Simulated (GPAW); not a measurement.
**Dielectric function and optical constants of GaAs**

Wanted: where GaAs starts to absorb, how strongly, and its refractive index.

Program: GPAW 26.7.0. Level of theory: DFT, PBE, plane-wave PAW (GPAW data sets), scalar-relativistic, RPA, optical limit. Results are calculated unless marked as measured.

### 1. Set-up

The structure is cubic, space group F-43m (No. 216). Conventional cell: a = 5.654 Å, b = 5.654 Å, c = 5.654 Å, α = 90.00°, β = 90.00°, γ = 90.00°. Nearest to As lie 4 Ga at 2.45 Å. Ga has 4 As at 2.45 Å nearest. Farther neighbours are not listed.

Coordinates:

```cif
data_structure
_symmetry_space_group_name_H-M 'F-43m'
_symmetry_Int_Tables_number 216
_cell_length_a 5.6537
_cell_length_b 5.6537
_cell_length_c 5.6537
_cell_angle_alpha 90.000
_cell_angle_beta 90.000
_cell_angle_gamma 90.000
_cell_volume 180.72
loop_
_atom_site_label
_atom_site_type_symbol
_atom_site_symmetry_multiplicity
_atom_site_Wyckoff_symbol
_atom_site_fract_x
_atom_site_fract_y
_atom_site_fract_z
_atom_site_occupancy
As1 As 4 c 0.25000 0.25000 0.25000 1
Ga1 Ga 4 a 0.00000 0.00000 0.00000 1
```

### 2. Dielectric function, RPA

Transitions between filled and empty bands, summed over the zone, give the optical response, so mesh, band count and broadening shape it.

The induced potential is part of this response.

Contents of df.py:

```python
from gpaw.response.df import DielectricFunction

df = DielectricFunction('full.gpw', frequencies={'type': 'nonlinear', 'domega0': 0.03, 'omega2': 8},
                        ecut=50,
                        eta=0.15,
                        nbands=27,
                        txt='df.txt')
for direction in ['x']:
    df.get_dielectric_function(xc='RPA', direction=direction, filename=f'df_{direction}.csv')
```

On the command line:

```console
OMP_NUM_THREADS=1 python df.py
```

Numbers of over 12 decimals in the logs are rounded to 6 here.

What it wrote:

```text
Using integrator: PointIntegrator
NonLinearFrequencyDescriptor(from 0.000 to 46.201 eV, 455 points)
Nonperiodic BCs:  [False False False]
Using integrator: PointIntegrator
NonLinearFrequencyDescriptor(from 0.000 to 46.201 eV, 455 points)
Nonperiodic BCs:  [False False False]

Calculating chi0 body with:
    Ground state adapter containing:
    Number of spins: 1
    Number of kpoints: 1331
    Number of irreducible kpoints: 56
    Number of completely occupied states: 4
    Number of partially occupied states: 4

    Linear response parametrization:
    q_c: [0.0, 0.0, 0.0]
    Number of frequency points: 455
    Planewave cutoff: 50.0
    Number of bands: 27
    Number of planewaves: 27
    Broadening (eta): 0.15

Integrating chi0 body.

Symmetries of q_c:
    Direct symmetries (Uq -> q): 24
    Indirect symmetries (TUq -> q): 24
In total 48 allowed symmetries.

56 groups of equivalent kpoints. 95.792637% reduction.

Integral kind: spectral function

Calculating chi0 optical extensions with:
    Ground state adapter containing:
    Number of spins: 1
    Number of kpoints: 1331
    Number of irreducible kpoints: 56
    Number of completely occupied states: 4
    Number of partially occupied states: 4

    Linear response parametrization:
    Number of frequency points: 455
    Planewave cutoff: 50.0
    Number of bands: 27
    Number of planewaves: 27
    Broadening (eta): 0.15
Integrating chi0 head and wings.

Symmetries of q_c:
    Direct symmetries (Uq -> q): 24
    Indirect symmetries (TUq -> q): 24
In total 48 allowed symmetries.

56 groups of equivalent kpoints. 95.792637% reduction.

Integral kind: spectral function wings
```

The job ended after 3.8 s (1 thread of Arm Neoverse V2, shared host; peak memory 0.23 GiB).

Read-outs, printed or worked out from the files:

```
electronic dielectric constant ε∞, mean over x, y and z (by symmetry where fewer were run) : 16.19
main peak of Im epsilon, first axis                                                        : 4.168 eV
```

The Im ε, E ∥ x has structure finer than the step of the table below, so its rows give means over 0.25 eV, whole bins alone (the curve runs from 0 to 14.0 eV). Peaks (eV: height): 0.587: 7.84, 2.169: 16.3, 4.156: 24.3, 5.029: 16.9.

Values under the direct gap are tails of Lorentzian lines. Table of Im ε, E ∥ x by photon energy; means over each step:

photon energy (eV), Im ε, E ∥ x and a bar:
```
     0.25        1.3 #
     0.50        5.6 ########
     0.75        4.2 #####
     1.00        1.6 ##
     1.25        1.7 ##
     1.50        4.3 ######
     1.75        5.1 #######
     2.00        9.2 #############
     2.25       13.5 ###################
     2.50        8.9 ############
     2.75       10.1 ##############
     3.00       10.9 ###############
     3.25       10.9 ###############
     3.50        9.8 ##############
     3.75       13.3 ###################
     4.00       20.0 ############################
     4.25       21.2 ##############################
     4.50       11.1 ###############
     4.75       11.9 #################
     5.00       16.2 #######################
     5.25       11.4 ################
     5.50        7.9 ###########
     5.75        8.1 ###########
     6.00        5.9 ########
     6.25        5.0 #######
     6.50        5.1 #######
     6.75        5.0 #######
     7.00        5.0 #######
     7.25        3.6 #####
     7.50        2.9 ####
     7.75        2.4 ###
     8.00        2.5 ###
     8.25        2.2 ###
     8.50        1.9 ##
     8.75        2.1 ##
     9.00        1.9 ##
     9.25        1.9 ##
     9.50        1.9 ##
     9.75        1.6 ##
    10.00        1.3 #
    10.25        1.2 #
    10.50        1.1 #
    10.75        1.2 #
    11.00        1.1 #
    11.25        0.9 #
    11.50        0.9 #
    11.75        0.8 #
    12.00        0.7 
    12.25        0.6 
    12.50        0.6 
    12.75        0.5 
    13.00        0.5 
    13.25        0.5 
    13.50        0.4 
    13.75        0.4
```

Table of Re ε, E ∥ x by photon energy:

| photon energy (eV) | Re ε, E ∥ x |
| --- | --- |
| 0.0 | 16.2 |
| 0.5 | 17.1 |
| 1.0 | 12.3 |
| 1.5 | 16.5 |
| 2.0 | 19.3 |
| 2.5 | 10.7 |
| 3.0 | 10.1 |
| 3.5 | 10.0 |
| 4.0 | 10.5 |
| 4.5 | -2.83 |
| 5.0 | -1.62 |
| 5.5 | -4.65 |
| 6.0 | -4.99 |
| 6.5 | -3.25 |
| 7.0 | -3.62 |
| 7.5 | -3.34 |
| 8.0 | -2.38 |
| 8.5 | -2.02 |
| 9.0 | -1.79 |
| 9.5 | -1.69 |
| 10.0 | -1.51 |
| 10.5 | -1.12 |
| 11.0 | -1.20 |
| 11.5 | -0.961 |
| 12.0 | -0.862 |
| 12.5 | -0.695 |
| 13.0 | -0.477 |
| 13.5 | -0.371 |

The refractive index n and extinction k by photon energy:

| photon energy (eV) | n | k |
| --- | --- | --- |
| 0.0 | 4.02 | 0 |
| 0.5 | 4.20 | 0.702 |
| 1.0 | 3.52 | 0.214 |
| 1.5 | 4.10 | 0.526 |
| 2.0 | 4.50 | 0.960 |
| 2.5 | 3.50 | 1.23 |
| 3.0 | 3.53 | 1.54 |
| 3.5 | 3.45 | 1.37 |
| 4.0 | 4.07 | 2.45 |
| 4.5 | 2.00 | 2.61 |
| 5.0 | 2.77 | 3.05 |
| 5.5 | 1.48 | 2.61 |
| 6.0 | 1.14 | 2.51 |
| 6.5 | 1.18 | 2.15 |
| 7.0 | 1.16 | 2.23 |
| 7.5 | 0.751 | 1.98 |
| 8.0 | 0.739 | 1.71 |
| 8.5 | 0.587 | 1.54 |
| 9.0 | 0.630 | 1.48 |
| 9.5 | 0.671 | 1.46 |
| 10.0 | 0.489 | 1.32 |
| 10.5 | 0.476 | 1.16 |
| 11.0 | 0.465 | 1.19 |
| 11.5 | 0.407 | 1.06 |
| 12.0 | 0.349 | 0.992 |
| 12.5 | 0.349 | 0.904 |
| 13.0 | 0.333 | 0.767 |
| 13.5 | 0.320 | 0.688 |

Values under the direct gap are tails of Lorentzian lines. Loss function −Im 1/ε at q → 0, E ∥ x against energy loss; read off at these points:

| energy loss (eV) | loss function −Im 1/ε at q → 0, E ∥ x |
| --- | --- |
| 0.0 | 0 |
| 0.5 | 0.0180 |
| 1.0 | 0.00975 |
| 1.5 | 0.0148 |
| 2.0 | 0.0193 |
| 2.5 | 0.0454 |
| 3.0 | 0.0494 |
| 3.5 | 0.0497 |
| 4.0 | 0.0391 |
| 4.5 | 0.0896 |
| 5.0 | 0.0587 |
| 5.5 | 0.0952 |
| 6.0 | 0.0995 |
| 6.5 | 0.140 |
| 7.0 | 0.130 |
| 7.5 | 0.148 |
| 8.0 | 0.210 |
| 8.5 | 0.247 |
| 9.0 | 0.279 |
| 9.5 | 0.292 |
| 10.0 | 0.328 |
| 10.5 | 0.445 |
| 11.0 | 0.415 |
| 11.5 | 0.517 |
| 12.0 | 0.566 |
| 12.5 | 0.716 |
| 13.0 | 1.05 |
| 13.5 | 1.33 |

The reflectivity at normal incidence, E ∥ x has structure finer than the step of the table below, so its rows give means over 0.5 eV, whole bins alone (the curve runs from 0 to 14.0 eV). Peaks (eV: height): 4.33: 59.2, 5.22: 60.7, 5.92: 58.9, 7.27: 60.0, 8.39: 54.3, 9.82: 53.6, 11.25: 50.6.

Reflectivity at normal incidence, E ∥ x against photon energy; means over each step:

| photon energy (eV) | reflectivity at normal incidence, E ∥ x (%) |
| --- | --- |
| 0.5 | 36.5 |
| 1.0 | 31.3 |
| 1.5 | 36.4 |
| 2.0 | 41.5 |
| 2.5 | 36.8 |
| 3.0 | 38.2 |
| 3.5 | 37.8 |
| 4.0 | 49.2 |
| 4.5 | 49.6 |
| 5.0 | 52.3 |
| 5.5 | 55.3 |
| 6.0 | 56.1 |
| 6.5 | 49.3 |
| 7.0 | 52.8 |
| 7.5 | 57.8 |
| 8.0 | 51.9 |
| 8.5 | 50.4 |
| 9.0 | 46.1 |
| 9.5 | 46.3 |
| 10.0 | 51.0 |
| 10.5 | 46.3 |
| 11.0 | 47.7 |
| 11.5 | 48.3 |
| 12.0 | 49.1 |
| 12.5 | 47.7 |
| 13.0 | 44.7 |
| 13.5 | 42.0 |

From ε follow the optical constants at some laser and lamp lines:

| wavelength (nm) | n | k | R (%) | 1/α |
| --- | --- | --- | --- | --- |
| 800 | 4.09 | 0.650 | 37.8 | 98 nm |
| 633 | 4.40 | 0.800 | 41.0 | 63 nm |
| 532 | 3.24 | 1.623 | 37.1 | 26 nm |
| 450 | 3.56 | 1.426 | 37.6 | 25 nm |
| 365 | 3.25 | 1.467 | 35.7 | 20 nm |
| 308 | 4.07 | 2.573 | 49.6 | 9.5 nm |
| 248 | 2.77 | 3.043 | 52.8 | 6.5 nm |

Below the direct gap, k and the depth come from the tails of the Lorentzian lines, not from transitions.

Rows near the edge hang on the gap, which this functional as a rule makes too small, and phonon-assisted absorption is left out.

### 3. Summary of results

* electronic dielectric constant ε∞, mean over x, y and z (by symmetry where fewer were run) (RPA): 16.2
* main peak of Im epsilon, first axis: 4.17 eV

**Reading.** At this level (PBE, RPA) GaAs has ε∞ = 16.2 and n = 3.29 at 1550 nm, and Im ε peaks at 4.2 eV. Local fields change the static value along x from 17.20 to 16.19 (-6 %). Distinct maxima of Im ε, read by a parabola through the highest points, lie at 2.18 eV (16), 3.14 eV (11), 4.17 eV (24) and 5.01 eV (17). Excitons and phonon-assisted transitions are missing; PBE gaps are as a rule too small, which pulls the onset down and ε∞ up. The sum runs over mesh points, so small or evenly spaced maxima can still be ripples of the mesh.

[Machine, clock and banner lines and Python warnings are left out of the logs.]

[Logs are printed without paths, hosts, clocks, repeated set-up lines and the standing remarks that a program may print on its own settings, such as how far it seeks lower states.]

[Hosts, paths, dates, database ids (printed as entryN), source tags and the programs' standing remarks are cut or masked in the printed files.]
